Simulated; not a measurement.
# Polarisability and absorbance of two-dimensional VCdBr2O (model structure), part 2 of 2

Aim: how much light one layer of VCdBr2O (model structure) absorbs, and at which energies. The structure is a model built here, which may or may not match a known phase.

DFT, PBE, plane-wave PAW, default files, scalar-relativistic, independent-particle optical response without local fields.

So far: Starting point; Relaxation.

### Step 3. Ground state and bands

The self-consistent density comes first; it also tells whether there is a gap, which decides the occupations and the need for a Drude term.

This step: DFT, PBE, plane-wave PAW, default files, scalar-relativistic, ground state.

The cell differs from the one that the last finished run ended in (c 31.144 → 18.670 Å).

The input, input.yaml:

```yaml
crystal:
  lattice:
    - [4.3820055195, -0.0001525685, 0.0]
    - [0.0001560709, 4.2548546269, 0.0]
    - [0.0, 0.0, 18.67]
  atoms:
    - { symbol: Cd, position: [0.500011068, 0.000116762, 0.5] }
    - { symbol: Br, position: [1.09589e-05, 0.0001189225, 0.4017408688] }
    - { symbol: Br, position: [1.11771e-05, 0.0001146015, 0.5982591312] }
    - { symbol: V, position: [1.1068e-05, 0.500116762, 0.5], spin: 2.0 }
    - { symbol: O, position: [0.500011068, 0.500116762, 0.5] }
magnetization:
  spin_polarized: true
kpoints:
  mp_grid: { grid: [6, 6, 1] }
  band_path:
    path:
      - [0.0, 0.0, 0.0]
      - [-0.5, 0.0, 0.0]
      - [-0.5, -0.5, 0.0]
      - [0.0, -0.5, 0.0]
      - [0.0, 0.0, 0.0]
      - [-0.5, -0.5, 0.0]
    npoints: 12
scf:
  occupations: { method: fermi_dirac, width: 0.05 }
  n_extra_bands: 9
hamiltonian:
  xc: pbe
  pseudopotentials: { kind: paw }
output:
  forces: true
  stress: true
  populations: true
  write_bands: true
```

Launch:

```console
dft run input.yaml --threads 4 --pin off --max-ram 8192MiB --backend cpu --events-out ev --progress --plain --runs-dir out
```

Numbers of over 12 decimals in the logs are rounded to 6 here.

The program printed:

```text
Warning: the atoms were moved onto the symmetric positions of the space group found under crystal.symmetry.tolerance 1.0e-5 (fractional; no operation is sought that the atoms, as they stand in a round, miss by more than twice it, and no atom is moved by as much as it), and the run uses the moved positions. Before a round's move an operation carried an atom to 1.84e-5 Å from where it should land, the largest such dist [...]
[...]
Crystal: 5 atoms, lattice volume = 348.098 Å³
Basis set: ecut = 420 eV, 6811 PW (Γ), exchange–correlation on 60×60×250 points (8 copies of the dense FFT grid, shifted against one another)
Bands: 36, of which v1, the nominal top of the filled ones, is band 27 counted from 1 (26 counted from 0)
Symmetry: 8 space group operations
[...]
k-points: 16 of 36
[...]
Starting moments: Σ|m| = 2 μB on 1 of 5 sites
[...]
SCF iter   1: F=—  HF=-17304.254371 eV  |F-HF|=—  |Δ(HF+E_count)|=         —  Δρ=3.26e-2 (↑3.26e-2 ↓2.58e-2)  dr2=9.62e0  dr2_m=9.03e-1  M=3.000 μB ∫|m|=3.110 μB  β_m=0.30  ethr=3.10e-3  ⟨swp⟩=11.2  Hψ=6265  notcnv=0  defer=4
[...]
SCF iter  10: F=-17302.246773 eV  HF=-17302.246773 eV  |F-HF|=6.28e-9  |Δ(HF+E_count)|=  6.00e-10  Δρ=1.30e-6 (↑7.33e-7 ↓1.30e-6)  dr2=1.07e-8  dr2_m=1.07e-9  M=2.995 μB ∫|m|=3.140 μB  ethr=1.89e-10  ⟨swp⟩=14.8  Hψ=6167  notcnv=0
SCF 1 converged in 10 iterations: F = -17302.246773 eV  dr2 = 1.07e-8
[...]
NSCF: frozen V_eff on 61 k-points
SCF converged after 10 iterations
Magnetization: 2.9950 μB (27.9975 up, 25.0025 down)
Absolute magnetization: 3.1408 μB (∫|ρ↑−ρ↓|, with the PAW one-centre terms)
[...]
Per-site moments (μB) at R_I (Å): [(0.012922, 0.877564), (-0.013998, 1.158775), (-0.013998, 1.158775), (2.235734, 0.903789), (0.057514, 0.877564)]
Free energy (F): -17302.246773 eV
[...]
Internal energy: -17302.242288 eV  (E = F + TS)
E sigma→0 (E₀):  -17302.244530 eV
Entropy (-TS):   -0.004485 eV (-0.897 meV/atom)
Fermi energy:    0.058479 eV
[...]
--- Forces (eV/Å), atoms counted from 1 ---
  atom   1  Cd    -0.00000000    -0.00000000     0.00000000
  atom   2  Br     0.00000000    -0.00000000    -0.00062460
  atom   3  Br    -0.00000000     0.00000000     0.00062460
  atom   4  V      0.00000000     0.00000000     0.00000000
  atom   5  O      0.00000000    -0.00000000     0.00000000
  max |Σ_I F_I| component: 1.85e-24 eV/Å
--- Stress (GPa, compression-positive) ---
       -0.001951       0.000000       0.000000
        0.000000       0.010540       0.000000
        0.000000       0.000000       0.001106
  P = ⅓ Tr σ = 0.0032 GPa (0.032 kbar)
--- Band table (eV; the first three rows and the last of 32) ---
  k-point 0 ↑: bands = [... 23 lower, -3.6486, -3.4643, -1.3062, -1.0847, -0.7967, 0.1580, 0.5272, 0.6197, ... 5 higher]
  k-point 1 ↑: bands = [... 23 lower, -3.6778, -3.2655, -1.2163, -1.1197, -0.8692, 0.3384, 0.5999, 0.8112, ... 5 higher]
  k-point 2 ↑: bands = [... 23 lower, -3.5161, -2.9651, -1.2295, -1.1768, -1.0242, 0.2667, 0.7287, 1.9834, ... 5 higher]
  k-point 15 ↓: bands = [... 23 lower, -3.2389, -2.7005, 1.6003, 1.6133, 2.2911, 2.5025, 2.8223, 3.4754, ... 5 higher]
--- Löwdin populations: 5 sites ---
  site symbol       q [e]    m [muB]
     0     Cd     18.6275     0.0073
     1     Br      7.4001    -0.0242
     2     Br      7.4001    -0.0242
     3      V     12.1833     2.9384
     4      O      7.0675     0.0585
  spilling = 0.006068 (of n_electrons = 53.000000)
```

Run time: 5.3 s. Hardware: 4 threads of AMD EPYC 9R45, shared host; peak memory 1.1 GiB.

The column dr2 measures how far the density is from self-consistency, as an energy; F and HF (Harris–Foulkes) agree once it is small.

Read-outs, printed or worked out from the files:

- free energy: -17302.2468 eV
- Fermi energy: 0.05848 eV
- gap by band count: 0.2283 eV
- magnetization: 2.995 μB
- absolute magnetization: 3.141 μB
- site moments: 0.01292, -0.01400, -0.01400, 2.236, 0.05751 μB
- electrons: 53
- symmetry operations: 8
- gap on the path: 0.2283 eV

There is a gap, 0.23 eV on the path, so no carriers' term is needed.

Both spins together. The electronic bands at the labelled points (eV, zero at the Fermi level; v1 is the highest filled band, c1 the lowest empty one):

```csv
point,v4,v3,v2,v1,c1,c2,c3,c4
Γ,-3.42,-1.36,-1.14,-0.85,0.10,0.12,0.47,0.56
halfway,-3.15,-1.35,-0.85,-0.54,0.48,0.80,0.83,0.89
X,-3.15,-1.34,-0.57,-0.13,0.48,0.94,1.02,1.06
halfway,-3.20,-1.19,-0.44,-0.14,0.25,1.43,1.44,1.49
S,-2.76,-1.23,-0.31,-0.14,0.31,1.53,1.54,1.55
halfway,-2.82,-1.30,-0.86,-0.59,0.29,1.20,1.42,1.52
Y,-2.76,-1.37,-1.26,-1.17,0.27,0.67,1.04,1.29
halfway,-3.06,-1.26,-1.21,-1.00,0.21,0.64,1.04,1.28
Γ,-3.42,-1.36,-1.14,-0.85,0.10,0.12,0.47,0.56
halfway,-3.06,-1.22,-0.86,-0.57,0.23,1.16,1.32,1.40
S,-2.76,-1.23,-0.31,-0.14,0.31,1.53,1.54,1.55
```

### Step 4. Spectrum

The spectrum is a sum over vertical transitions between filled and empty bands at the fixed density, so many empty bands are needed.

This step: DFT, PBE, plane-wave PAW, default files, scalar-relativistic, independent-particle optical response without local fields.

input.yaml, the sections that differ from step 3:

```yaml
kpoints:
  mp_grid: { grid: [6, 6, 1] }
scf:
  occupations: { method: gaussian, width: 0.02 }
output:
  optics:
    e_range: [0, 12]
    de: 0.05
    sigma: 0.1
    nscf_kmesh: { grid: [8, 10, 1] }
    bands: { spectra_wanted_up_to: 12 }
# crystal, magnetization, hamiltonian: as in step 3
```

The program printed:

```text
[...]
Crystal: 5 atoms, lattice volume = 348.098 Å³
Basis set: ecut = 420 eV, 6811 PW (Γ)
Bands: 33, of which v1, the nominal top of the filled ones, is band 27 counted from 1 (26 counted from 0)
Symmetry: 8 space group operations
[...]
k-points: 16 of 36
[...]
Starting moments: Σ|m| = 2 μB on 1 of 5 sites
[...]
SCF iter   1: F=—  HF=-17304.244931 eV  |F-HF|=—  |Δ(HF+E_count)|=         —  Δρ=3.28e-2 (↑3.28e-2 ↓2.58e-2)  dr2=9.64e0  dr2_m=9.18e-1  M=3.000 μB ∫|m|=3.111 μB  β_m=0.30  ethr=3.10e-3  ⟨swp⟩=11.6  Hψ=5594  notcnv=0
[...]
SCF iter  14: F=-17302.246381 eV  HF=-17302.246381 eV  |F-HF|=1.82e-11  |Δ(HF+E_count)|=  1.46e-11  Δρ=7.28e-9 (↑7.28e-9 ↓7.07e-9)  dr2=6.20e-13  dr2_m=6.37e-14  M=3.000 μB ∫|m|=3.146 μB  ethr=1.00e-12  ⟨swp⟩=10.4  Hψ=3461  notcnv=0
SCF 1 converged in 14 iterations: F = -17302.246381 eV  dr2 = 6.20e-13
[...]
output.optics: what the bands over the 85 summed would add to eps1, eps2 and the energy-loss function is held between a lower and an upper bound (9 Lanczos steps). eps1, eps2 and their loss function (loss_summed_bands) are given on every row as the summed bands alone make them. Along an axis, on a row where the two bounds hold the loss function to about 1 % of the greater of itself and 0.5 % of |1/eps|, its cell (loss_completed) is given, with the completed eps1 and eps2 that it is formed of (a cell that is left empty reads nan in the table and null in the record). The two bounds hold it so along every axis on all 241 rows up to 12.000 eV. [rest of the remark cut]
SCF converged after 14 iterations
Magnetization: 3.0000 μB (28.0000 up, 25.0000 down)
Absolute magnetization: 3.1460 μB (∫|ρ↑−ρ↓|, with the PAW one-centre terms)
[...]
Per-site moments (μB) at R_I (Å): [(0.012869, 0.877564), (-0.014008, 1.158775), (-0.014008, 1.158775), (2.238065, 0.903789), (0.059711, 0.877564)]
Free energy (F): -17302.246381 eV
[...]
Internal energy: -17302.246381 eV  (E = F + TS)
E sigma→0 (E₀):  -17302.246381 eV
Fermi energy:    0.051961 eV
[...]
--- Band table (eV; the first three rows and the last of 32) ---
  k-point 0 ↑: bands = [... 23 lower, -3.6421, -3.4578, -1.2942, -1.0702, -0.7834, 0.1604, 0.5419, 0.6373, ... 2 higher]
  k-point 1 ↑: bands = [... 23 lower, -3.6755, -3.2587, -1.2050, -1.1056, -0.8558, 0.3532, 0.6135, 0.8196, ... 2 higher]
  k-point 2 ↑: bands = [... 23 lower, -3.5126, -2.9574, -1.2187, -1.1638, -1.0108, 0.2820, 0.7501, 1.9867, ... 2 higher]
  k-point 15 ↓: bands = [... 23 lower, -3.2244, -2.6969, 1.6088, 1.6251, 2.3045, 2.5278, 2.8381, 3.4792, ... 2 higher]
```

Elapsed: 37 s, on 4 threads; peak memory 2.5 GiB.

Numbers from this step:

```
magnetization                                         : 3 μB
absolute magnetization                                : 3.146 μB
site moments                                          : 0.01287, -0.01401, -0.01401, 2.238, 0.05971 μB
static polarisability along x                         : 1.915 Å
onset (0.5 % absorbance, or the direct gap if higher) : 3.714 eV
strongest absorbance peak                             : 6.775 eV
peak absorbance                                       : 16.16 %
least direct gap on the mesh                          : 0.3839 eV
bands summed                                          : 85
spectra valid up to                                   : 17.13 eV
program's estimate of the k-sum error in Im epsilon   : 0.1 %
electrons in the f-sum                                : 25.85
```

Absorbance of the free sheet against photon energy; read off at these points:

```csv
photon energy (eV),E ∥ x (%),E ∥ y (%)
0.000,0,0
0.250,0.00231,1.1e-4
0.500,0.0583,0.0197
0.750,0.00372,0.0436
1.000,0.00641,0.0396
1.250,0.0173,0.0218
1.500,0.0235,0.0290
1.750,0.0490,0.117
2.000,0.0516,0.780
2.250,0.0570,0.785
2.500,0.0635,1.22
2.750,0.0653,0.381
3.000,0.0667,0.0276
3.250,0.0694,0.598
3.500,0.0960,0.699
3.750,0.787,0.363
4.000,3.47,1.16
4.250,8.35,8.57
4.350,9.47,7.85
4.500,8.23,5.84
4.750,6.44,6.69
5.000,5.25,8.75
5.250,6.03,16.6
5.350,6.41,20.1
5.500,5.86,16.0
5.750,6.82,11.6
6.000,6.98,11.1
6.250,6.87,12.0
6.500,6.28,8.85
6.750,15.9,5.33
7.000,11.6,6.65
7.250,9.35,6.50
7.500,9.27,4.50
7.750,9.07,4.34
8.000,9.06,4.39
8.250,7.83,5.55
8.500,7.92,7.54
8.750,8.74,7.31
8.900,10.6,7.25
9.000,9.81,6.88
9.250,10.2,8.41
9.500,14.5,9.49
9.550,14.6,8.85
9.750,12.5,7.57
10.000,10.4,7.64
10.250,9.60,9.46
10.500,6.57,8.09
10.750,6.72,9.75
11.000,8.29,11.2
11.250,7.69,12.2
11.300,7.66,12.3
11.500,8.84,11.2
11.600,9.24,11.0
11.750,8.57,10.1
12.000,7.47,10.6
```

The Im polarisability per area has structure finer than the step of the table below, so its rows give means over 0.5 eV, whole bins alone (the curve runs from 0 to 12 eV). Peaks (eV: height): E ∥ x 4.35: 3.79, 5.65: 2.23, 6.75: 4.45, 9.55: 2.84; E ∥ y 4.25: 3.48, 5.35: 7.52, 11.30: 1.96.

The Im polarisability per area by photon energy; means over each step:

```csv
photon energy (eV),E ∥ x (Å),E ∥ y (Å)
0.5,0.105,0.0539
1.0,0.0124,0.0612
1.5,0.0269,0.0456
2.0,0.0425,0.448
2.5,0.0397,0.620
3.0,0.0351,0.0863
3.5,0.0767,0.285
4.0,1.57,1.04
4.5,3.22,2.63
5.0,1.84,3.49
5.5,1.99,5.36
6.0,1.91,3.53
6.5,2.21,2.28
7.0,3.17,1.57
7.5,2.08,1.04
8.0,1.93,0.939
8.5,1.63,1.39
9.0,1.86,1.39
9.5,2.48,1.61
10.0,1.89,1.36
10.5,1.15,1.48
11.0,1.21,1.79
11.5,1.28,1.75
```

The Re polarisability per area by photon energy:

```csv
photon energy (eV),E ∥ x (Å),E ∥ y (Å)
0.0,1.92,2.15
0.5,1.78,2.20
1.0,1.88,2.16
1.5,1.95,2.36
2.0,2.03,2.60
2.5,2.18,2.14
3.0,2.44,2.47
3.5,3.04,2.87
4.0,3.97,4.65
4.5,1.88,3.07
5.0,1.41,4.64
5.5,1.68,-1.26
6.0,1.31,-0.0375
6.5,2.10,-1.54
7.0,0.0722,-0.328
7.5,0.306,-0.400
8.0,-0.0840,0.256
8.5,0.383,0.431
9.0,0.103,0.262
9.5,0.230,-0.114
10.0,-0.844,0.209
10.5,-0.707,0.0239
11.0,-0.240,-0.00208
11.5,-0.241,-0.570
12.0,-0.414,-0.793
```

### Step 5. What came out

* gap on the path: 0.228 eV
* static polarisability along x: 1.92 Å
* onset (0.5 % absorbance, or the direct gap if higher): 3.71 eV
* strongest absorbance peak: 6.77 eV
* peak absorbance: 16.2 %

At this level (PBE, independent particles) the VCdBr2O sheet has a static in-plane polarisability of 1.92 Å and absorbs 0.1 % of green light at normal incidence (E ∥ x). The absorbance passes 0.5 % only at 3.71 eV, 3.33 eV above the least direct gap: the lowest transitions are weak or forbidden for this polarisation, or few states take part. In the base run the highest peak of the absorbance is 16.2 % of normally incident light, at 6.77 eV (E ∥ x, up to 12 eV). Excitons and phonon-assisted transitions are missing, and so are local fields; PBE gaps are as a rule too small, which pulls the onset down and the polarisability up. In the base run ε includes the program's bounded estimate of what the bands above those summed add. The magnetic state comes from one start and need not be the lowest. In the base run the cell is 18.7 Å high, and the in-plane polarisability is (ε − 1) times that height over 4π; a run in another cell uses its own height.

[Logs are printed without paths, hosts, clocks, repeated set-up lines and the standing remarks that a program may print on its own settings, such as how far it seeks lower states.]

[Hosts, paths, dates, database ids (printed as entryN), source tags and the programs' standing remarks are cut or masked in the printed files.]
